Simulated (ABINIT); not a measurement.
An input for ABINIT 10.8.3 (HgS (Cinnabar)):

```
acell 3*1.0 Angstrom
rprim 
  4.145000000008 -0.000000000002 0.000000000000
  -2.072500000002 3.589675298694 0.000000000000
  0.000000000000 0.000000000000 9.496000000000
ntypat 2
znucl 80 16
natom 6
typat 1 1 1 2 2 2
xred 
  0.719800000000 0.000000000000 0.666666666667
  0.000000000000 0.719800000000 0.333333333333
  0.280200000000 0.280200000000 -0.000000000000
  0.488900000000 0.000000000000 0.166666666667
  0.000000000000 0.488900000000 0.833333333333
  0.511100000000 0.511100000000 0.500000000000
pp_dirpath "pseudos"
pseudos "Hg.upf, S.upf"
ecut 29
nspinor 2
ngkpt 3 3 1
nshiftk 1
shiftk 0 0 0
kptopt 1
chksymbreak 0
istwfk *1
occopt 1
irdwfk 1
optdriver 3
nband 226
ecuteps 3.5
inclvkb 0
awtr 1
symchi 1
indata_prefix "in"
outdata_prefix "out"
tmpdata_prefix "tmp"
```

```sh
OMP_NUM_THREADS=1 mpirun -n 4 abinit run.abi > log
```

Q: Estimate wall time and host memory on 4 MPI ranks of Arm Neoverse V2, shared host.

It took 60 s; on shared hardware allow 30 s to 2 min. Peak host memory was 2.0 GiB.

[Paths, hosts, dates, memory and timing lines, banners, echoed tables and standing remarks are left out of the program output.]

[Logs are printed without paths, hosts, clocks, repeated set-up lines and the standing remarks that a program may print on its own settings, such as how far it seeks lower states.]

[Runs of the session that timed out or met a known fault of the program may be left out.]

[Hosts, paths, dates, database ids (printed as entryN), source tags and the programs' standing remarks are cut or masked in the printed files.]

[G0W0 gaps are taken among the corrected bands and points alone; a level outside them can change the order at an edge.]

[Where the unnamed code stands beside ABINIT at settings called matched, ABINIT's density can come from a denser mesh and the files from another edition; pairs whose starting gaps differed by over 0.03 eV were left out, so agreement reads better than it is.]
